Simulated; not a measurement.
## AgI (Iodargyrite): what the settings do to the optical spectrum

How far do the settings move the optical read-outs of AgI (Iodargyrite)? The cell comes from an older database entry, whose edges can differ from later determinations, mostly by under a per cent.

Main program and level: unnamed code; DFT, PBE, plane-wave PAW, default files, scalar-relativistic, independent-particle optical response without local fields.

The database entry behind the starting cell is an old determination (1935), so it need not match the best structure at ambient conditions.

In doubt: masses and optical values from hybrid runs of this build are listed as unsure, which bears on optical spectra.

### 1. Starting point

The structure is hexagonal, space group P6_3mc (No. 186). The conventional cell has a = 4.590 Å, b = 4.590 Å, c = 7.520 Å, α = 90.00°, β = 90.00°, γ = 120.00°. Nearest to I lie 4 Ag at 2.78 to 2.82 Å. Nearest to Ag lie 4 I at 2.78 to 2.82 Å. Farther neighbours and most contacts between anions are not listed.

### 2. Spectrum

With the density converged, the vertical transitions are summed over the zone.

Contents of input.yaml:

```yaml
crystal:
  lattice:
    - [4.59, 0.0, 0.0]
    - [-2.295, 3.9750566034, 0.0]
    - [0.0, 0.0, 7.52]
  atoms:
    - { symbol: I, position: [0.3333333333, 0.6666666667, 0.5] }
    - { symbol: I, position: [0.6666666667, 0.3333333333, 0.0] }
    - { symbol: Ag, position: [0.3333333333, 0.6666666667, 0.13] }
    - { symbol: Ag, position: [0.6666666667, 0.3333333333, 0.63] }
kpoints:
  mp_grid: { grid: [6, 6, 3] }
scf:
  occupations: { method: fixed }
hamiltonian:
  xc: pbe
  pseudopotentials: { kind: paw }
output:
  optics:
    e_range: [0, 20]
    de: 0.05
    sigma: 0.1
    nscf_kmesh: { grid: [9, 9, 4] }
    bands: { spectra_wanted_up_to: 20 }
```

Run with:

```bash
dft run input.yaml --threads 4 --pin off --max-ram 8192MiB --backend cpu --events-out ev --progress --plain --runs-dir out
```

Numbers of over 12 decimals in the logs are rounded to 6 here.

Output:

```text
[...]
Crystal: 4 atoms, lattice volume = 137.206 Å³
Basis set: ecut = 420 eV, 2731 PW (Γ)
Bands: 44, of which v1, the nominal top of the filled ones, is band 36 counted from 1 (35 counted from 0)
[...]
Space group: P63mc (ITA 186), of the structure as read, at distance tolerance 5.2e-5 Å
k-points: 14 of 108 (time reversal used)
[...]
preconditioner: auto → Resta (q_TF=auto, 2.450 Å⁻¹)  ε∞=4.9  [insulator: Δε(μ)=1.371 eV  Ē_g=9.652 eV  n_scr=34 (ndim 8)  ℏωp=19.0 eV  f_vac=0.219  ε∞_Penn≈4.9]
[...]
SCF 1 converged in 11 iterations: F = -30207.962313 eV  dr2 = 4.93e-12
[...]
SCF converged after 11 iterations
Free energy (F): -30207.962313 eV
[...]
Fermi energy:    6.773353 eV
[...]
(head of the table of spectra)
# eps_inf(xx yy zz) = 5.606680 5.606680 5.743542
# eps_inf_bands = all
# eps_inf_summed_bands(xx yy zz) = 5.509390 5.509390 5.646679
# eps_inf_completed(xx yy zz) = 5.606680 5.606680 5.743542
# k_sum = mesh_cells
# eps2_relative_error = 0.0004
# eps_inf_relative_error = 0.0037
# f_sum_n_eff(xx yy zz) = 42.207384 42.207384 42.220241 of n_electrons = 72.000000
# f_sum_n_eff_momentum_only(xx yy zz) = 21.886598 21.886598 21.878856
# n_bands = 99
# n_bands_set_by = photon_energy
# valid_up_to_ev = 29.535792
# evaluated_top_ev = 121.550000
# all_electron_strengths = true
# band_completion = completed
# lanczos_steps = 8
# wanted_up_to_ev = 20.000000
# change_inside_cells = 0.0004 (estimated)
```

Run time: 2.5 min. Hardware: 4 threads of Arm Neoverse V1, shared host; peak memory 1.8 GiB; 9.7 min of CPU time.

Numbers from this step:

| Property | Result |
| --- | --- |
| electronic dielectric constant ε∞, mean over x, y and z (by symmetry where fewer were run) | 5.652 |
| absorption onset, first axis (α over 10⁴ cm⁻¹, or the direct gap if that lies higher) | 1.421 eV |
| main peak of Im epsilon, first axis | 6.070 eV |
| photocurrent from vertical transitions in a film 500 nm thick on a perfect mirror (two passes), AM1.5G, no front reflection, all carriers collected | 31.31 mA/cm² |
| least direct gap on the mesh | 1.376 eV |
| bands summed | 99 |
| spectra valid up to | 29.54 eV |
| program's estimate of the k-sum error in Im epsilon | 0.04 % |
| electrons in the f-sum | 42.21 |

The Im ε has structure finer than the step of the table below, so its rows give means over 1 eV, whole bins alone (the curve runs from 0 to 20 eV). Peaks (eV: height): E ∥ x or y 6.0: 9.67, 7.0: 8.13; E ∥ z 4.2: 6.58, 6.2: 9.90, 7.2: 8.33.

The Im ε by photon energy; means over each step:

| photon energy (eV) | E ∥ x or y | E ∥ z |
| --- | --- | --- |
| 1 | 0.0619 | 0.0472 |
| 2 | 1.00 | 1.12 |
| 3 | 1.66 | 1.69 |
| 4 | 3.98 | 4.65 |
| 5 | 4.39 | 4.32 |
| 6 | 7.21 | 7.52 |
| 7 | 7.54 | 7.22 |
| 8 | 4.41 | 4.41 |
| 9 | 2.64 | 2.96 |
| 10 | 1.85 | 1.80 |
| 11 | 1.41 | 1.23 |
| 12 | 1.03 | 1.00 |
| 13 | 0.937 | 0.903 |
| 14 | 0.893 | 0.958 |
| 15 | 1.01 | 1.05 |
| 16 | 0.901 | 0.848 |
| 17 | 0.708 | 0.664 |
| 18 | 0.553 | 0.564 |
| 19 | 0.576 | 0.569 |

### 3. Base functional on a coarse mesh, 5×5×3

To tell the functional's effect from that of the sum over k, the base functional is repeated as a sum at the points of a coarse mesh.

input.yaml, the sections that differ from step 2:

```yaml
kpoints:
  mp_grid: { grid: [4, 4, 2] }
scf:
  occupations: { method: fixed }
  n_extra_bands: 16
output:
  optics:
    e_range: [0, 12]
    de: 0.05
    sigma: 0.2
    nscf_kmesh: { grid: [5, 5, 3] }
    kdotp_interpolation: "off"
    bands: scf
# crystal, hamiltonian: as in step 2
```

Output:

```text
[...]
Crystal: 4 atoms, lattice volume = 137.206 Å³
Basis set: ecut = 420 eV, 2731 PW (Γ)
Bands: 52, of which v1, the nominal top of the filled ones, is band 36 counted from 1 (35 counted from 0)
[...]
k-points: 8 of 32
[...]
SCF 1 converged in 10 iterations: F = -30207.945099 eV  dr2 = 4.07e-12
[...]
SCF converged after 10 iterations
Free energy (F): -30207.945099 eV
[...]
Fermi energy:    6.777575 eV
[...]
(head of the table of spectra)
# eps_inf(xx yy zz) = 5.781553 5.781553 5.802253
# eps_inf_bands = summed_by_request
# eps_inf_summed_bands(xx yy zz) = 5.781553 5.781553 5.802253
# k_sum = mesh_points (output.optics.kdotp_interpolation: off)
# eps_inf_relative_error = 0.1216
# f_sum_n_eff(xx yy zz) = 20.420231 20.420231 20.378760 of n_electrons = 72.000000
# f_sum_n_eff_momentum_only(xx yy zz) = 14.582836 14.582836 14.542667
# n_bands = 52
# valid_up_to_ev = 11.013518
# loss_band_truncation_warned_of = loss_summed_bands_xx loss_summed_bands_yy loss_summed_bands_zz
# evaluated_top_ev = 104.750000
# all_electron_strengths = true
```

Wall time 5.1 s (4 threads); peak memory 0.46 GiB.

This step gave:

| Property | Result |
| --- | --- |
| electronic dielectric constant ε∞, mean over x, y and z (by symmetry where fewer were run) | 5.788 |
| least direct gap on the mesh | 1.374 eV |
| bands summed | 52 |
| spectra valid up to | 11.01 eV |
| electrons in the f-sum | 20.42 |

The sum runs over mesh points 0.32 Å⁻¹ apart with no interpolation, so peaks are partly noise of the mesh, and static values can be far off.

The runs together, line E ∥ x or y. Table of Im ε, E ∥ x or y by photon energy; read off at these points:

| photon energy (eV) | base run | base functional on a coarse mesh, 5×5×3 |
| --- | --- | --- |
| 0.50 | 0 | 0 |
| 1.00 | 0 | 0.106 |
| 1.50 | 0.601 | 2.35 |
| 2.00 | 1.04 | 0.00236 |
| 2.50 | 1.19 | 2.94 |
| 3.00 | 1.49 | 0.342 |
| 3.50 | 2.91 | 4.43 |
| 4.00 | 4.85 | 4.90 |
| 4.50 | 4.56 | 6.34 |
| 5.00 | 4.32 | 5.26 |
| 5.50 | 4.68 | 4.93 |
| 6.00 | 9.26 | 6.43 |
| 6.30 | 7.12 | 8.73 |
| 6.50 | 7.39 | 8.04 |
| 7.00 | 8.08 | 6.60 |
| 7.30 | 7.22 | 8.22 |
| 7.50 | 6.45 | 7.60 |
| 8.00 | 4.63 | 4.45 |
| 8.50 | 2.34 | 2.43 |
| 9.00 | 3.17 | 2.83 |
| 9.50 | 2.06 | 1.95 |
| 10.00 | 1.91 | 1.89 |
| 10.50 | 1.67 | 1.41 |
| 11.00 | 1.45 | 1.65 |
| 11.50 | 1.28 | - |
| 12.00 | 0.971 | - |
| 12.50 | 0.952 | - |
| 13.00 | 0.971 | - |
| 13.50 | 0.818 | - |
| 14.00 | 0.916 | - |
| 14.50 | 0.936 | - |
| 15.00 | 1.11 | - |
| 15.50 | 0.903 | - |
| 16.00 | 0.894 | - |
| 16.50 | 0.808 | - |
| 17.00 | 0.716 | - |
| 17.50 | 0.613 | - |
| 18.00 | 0.541 | - |
| 18.50 | 0.547 | - |
| 19.00 | 0.582 | - |
| 19.50 | 0.560 | - |
| 20.00 | 0.541 | - |

ε∞ goes from 5.65 to 5.79 and the least direct gap hardly moves (1.376 to 1.374 eV), in 3.4 % of the base run's time. The lines are 0.2 eV wide here and 0.1 eV there, which moves peaks by itself. This run lacks the estimate for the higher bands; the summed bands alone gave 5.56 in the other.

### 4. Hybrid HSE06

A hybrid functional mixes in exact exchange, which opens the gap towards quasiparticle values at a higher cost.

This step: DFT, HSE06, plane-wave PAW, default files, scalar-relativistic, independent-particle optical response without local fields.

Changes to input.yaml since step 3:

```diff
@@ -16,3 +16,3 @@
 hamiltonian:
-  xc: pbe
+  xc: hse06
   pseudopotentials: { kind: paw }
@@ -24,3 +24,2 @@
     nscf_kmesh: { grid: [5, 5, 3] }
-    kdotp_interpolation: "off"
     bands: scf
```

Output:

```text
[...]
Crystal: 4 atoms, lattice volume = 137.206 Å³
Basis set: ecut = 420 eV, 2731 PW (Γ)
Bands: 52, of which v1, the nominal top of the filled ones, is band 36 counted from 1 (35 counted from 0)
[...]
k-points: 8 of 32
[...]
SCF 3 converged in 6 iterations: F = -30224.278457 eV  dr2 = 6.64e-12
[...]
SCF 4 converged in 4 iterations: F = -30224.278457 eV  dr2 = 1.02e-12
[...]
Free energy (F): -30224.278457 eV
[...]
Fermi energy:    6.034461 eV
[...]
(head of the table of spectra)
# eps_inf(xx yy zz) = 4.181004 4.181004 4.213068
# eps_inf_bands = summed_by_request
# eps_inf_summed_bands(xx yy zz) = 4.181004 4.181004 4.213068
# k_sum = mesh_points (a hybrid's exchange is known at the k-points alone)
# f_sum_n_eff(xx yy zz) = 22.255923 22.255923 22.228655 of n_electrons = 72.000000
# f_sum_n_eff_momentum_only(xx yy zz) = 12.763184 12.763184 12.744124
# n_bands = 52
# valid_up_to_ev = 8.220205
[...]
# evaluated_top_ev = 110.600000
# all_electron_strengths = true
```

Elapsed: 10 min, on 4 threads; peak memory 1.7 GiB.

Numbers from this step:

- electronic dielectric constant ε∞, mean over x, y and z (by symmetry where fewer were run): 4.192
- least direct gap on the mesh: 2.539 eV
- spectra valid up to: 8.220 eV
- electrons in the f-sum: 22.26

The sum runs over mesh points 0.32 Å⁻¹ apart with no interpolation, so peaks are partly noise of the mesh and static values carry its error.

The runs together, line E ∥ x or y. Im ε, E ∥ x or y against photon energy; read off at these points:

| photon energy (eV) | yardstick | hybrid HSE06 |
| --- | --- | --- |
| 0.50 | 0 | 0 |
| 1.00 | 0.106 | 0 |
| 1.50 | 2.35 | 0 |
| 2.00 | 0.00236 | 9.8e-4 |
| 2.50 | 2.94 | 1.35 |
| 3.00 | 0.342 | 0.00690 |
| 3.50 | 4.43 | 0.706 |
| 4.00 | 4.90 | 1.06 |
| 4.50 | 6.34 | 2.44 |
| 5.00 | 5.26 | 2.95 |
| 5.50 | 4.93 | 1.98 |
| 5.80 | 5.61 | 5.76 |
| 6.00 | 6.43 | 3.75 |
| 6.30 | 8.73 | 5.31 |
| 6.50 | 8.04 | 5.65 |
| 7.00 | 6.60 | 4.45 |
| 7.30 | 8.22 | 6.52 |
| 7.50 | 7.60 | 7.38 |
| 7.60 | 7.11 | 7.57 |
| 8.00 | 4.45 | 5.64 |
| 8.50 | 2.43 | - |
| 9.00 | 2.83 | - |
| 9.50 | 1.95 | - |
| 10.00 | 1.89 | - |
| 10.50 | 1.41 | - |
| 11.00 | 1.65 | - |

Against “base functional on a coarse mesh, 5×5×3”: ε∞ goes from 5.79 to 4.19 and the least direct gap goes from 1.37 to 2.54 eV, at 121 times that run's time.

### 5. Functional LDA

Another local or semilocal functional on the same cell shows how much of the result is the choice of functional.

This step: DFT, LDA, plane-wave PAW, default files, scalar-relativistic, independent-particle optical response without local fields.

Changes to input.yaml since step 4:

```diff
@@ -11,8 +11,7 @@
 kpoints:
-  mp_grid: { grid: [4, 4, 2] }
+  mp_grid: { grid: [6, 6, 3] }
 scf:
   occupations: { method: fixed }
-  n_extra_bands: 16
 hamiltonian:
-  xc: hse06
+  xc: lda
   pseudopotentials: { kind: paw }
@@ -20,6 +19,6 @@
   optics:
-    e_range: [0, 12]
+    e_range: [0, 20]
     de: 0.05
-    sigma: 0.2
-    nscf_kmesh: { grid: [5, 5, 3] }
-    bands: scf
+    sigma: 0.1
+    nscf_kmesh: { grid: [9, 9, 4] }
+    bands: { spectra_wanted_up_to: 20 }
```

Output:

```text
[...]
Crystal: 4 atoms, lattice volume = 137.206 Å³
Basis set: ecut = 420 eV, 2731 PW (Γ)
Bands: 44, of which v1, the nominal top of the filled ones, is band 36 counted from 1 (35 counted from 0)
[...]
k-points: 14 of 108 (time reversal used)
[...]
SCF 1 converged in 11 iterations: F = -29628.537545 eV  dr2 = 5.54e-12
[...]
SCF converged after 11 iterations
Free energy (F): -29628.537545 eV
[...]
Fermi energy:    6.448503 eV
[...]
(head of the table of spectra)
# eps_inf(xx yy zz) = 6.051556 6.051556 6.195004
# eps_inf_bands = all
# eps_inf_summed_bands(xx yy zz) = 5.953952 5.953952 6.097863
# eps_inf_completed(xx yy zz) = 6.051556 6.051556 6.195004
# k_sum = mesh_cells
# eps2_relative_error = 0.0004
# eps_inf_relative_error = 0.0037
# f_sum_n_eff(xx yy zz) = 42.375362 42.375362 42.388840 of n_electrons = 72.000000
# f_sum_n_eff_momentum_only(xx yy zz) = 21.991930 21.991930 21.984041
# n_bands = 99
# n_bands_set_by = photon_energy
# valid_up_to_ev = 29.358950
# evaluated_top_ev = 121.200000
# all_electron_strengths = true
# band_completion = completed
# lanczos_steps = 8
# wanted_up_to_ev = 20.000000
# change_inside_cells = 0.0004 (estimated)
```

Wall time 2.8 min (4 threads); peak memory 1.8 GiB.

Numbers from this step:

```
electronic dielectric constant ε∞, mean over x, y and z (by symmetry where fewer were run)                                                          : 6.099
absorption onset, first axis (α over 10⁴ cm⁻¹, or the direct gap if that lies higher)                                                               : 1.140 eV
main peak of Im epsilon, first axis                                                                                                                 : 5.941 eV
photocurrent from vertical transitions in a film 500 nm thick on a perfect mirror (two passes), AM1.5G, no front reflection, all carriers collected : 41.59 mA/cm²
least direct gap on the mesh                                                                                                                        : 1.090 eV
bands summed                                                                                                                                        : 99
spectra valid up to                                                                                                                                 : 29.36 eV
electrons in the f-sum                                                                                                                              : 42.38
```

The Im ε, E ∥ x or y has structure finer than the step of the table below, so its rows give means over 1 eV, whole bins alone (the curve runs from 0 to 20 eV). Peaks (eV: height): base run 6.0: 9.67, 7.0: 8.13; functional LDA 6.0: 9.83, 6.9: 8.47.

The runs together, line E ∥ x or y. Im ε, E ∥ x or y against photon energy; means over each step:

| photon energy (eV) | base run | functional LDA |
| --- | --- | --- |
| 1 | 0.0619 | 0.353 |
| 2 | 1.00 | 1.27 |
| 3 | 1.66 | 2.21 |
| 4 | 3.98 | 4.46 |
| 5 | 4.39 | 4.61 |
| 6 | 7.21 | 7.67 |
| 7 | 7.54 | 7.49 |
| 8 | 4.41 | 3.87 |
| 9 | 2.64 | 2.58 |
| 10 | 1.85 | 1.80 |
| 11 | 1.41 | 1.35 |
| 12 | 1.03 | 0.980 |
| 13 | 0.937 | 0.918 |
| 14 | 0.893 | 0.878 |
| 15 | 1.01 | 0.992 |
| 16 | 0.901 | 0.923 |
| 17 | 0.708 | 0.712 |
| 18 | 0.553 | 0.560 |
| 19 | 0.576 | 0.578 |

ε∞ goes from 5.65 to 6.10, the least direct gap goes from 1.38 to 1.09 eV, the onset goes from 1.42 to 1.14 eV and the main peak goes from 6.07 to 5.94 eV, at about the same cost.

[end of part 1 of 2]

[Logs are printed without paths, hosts, clocks, repeated set-up lines and the standing remarks that a program may print on its own settings, such as how far it seeks lower states.]

[Hosts, paths, dates, database ids (printed as entryN), source tags and the programs' standing remarks are cut or masked in the printed files.]
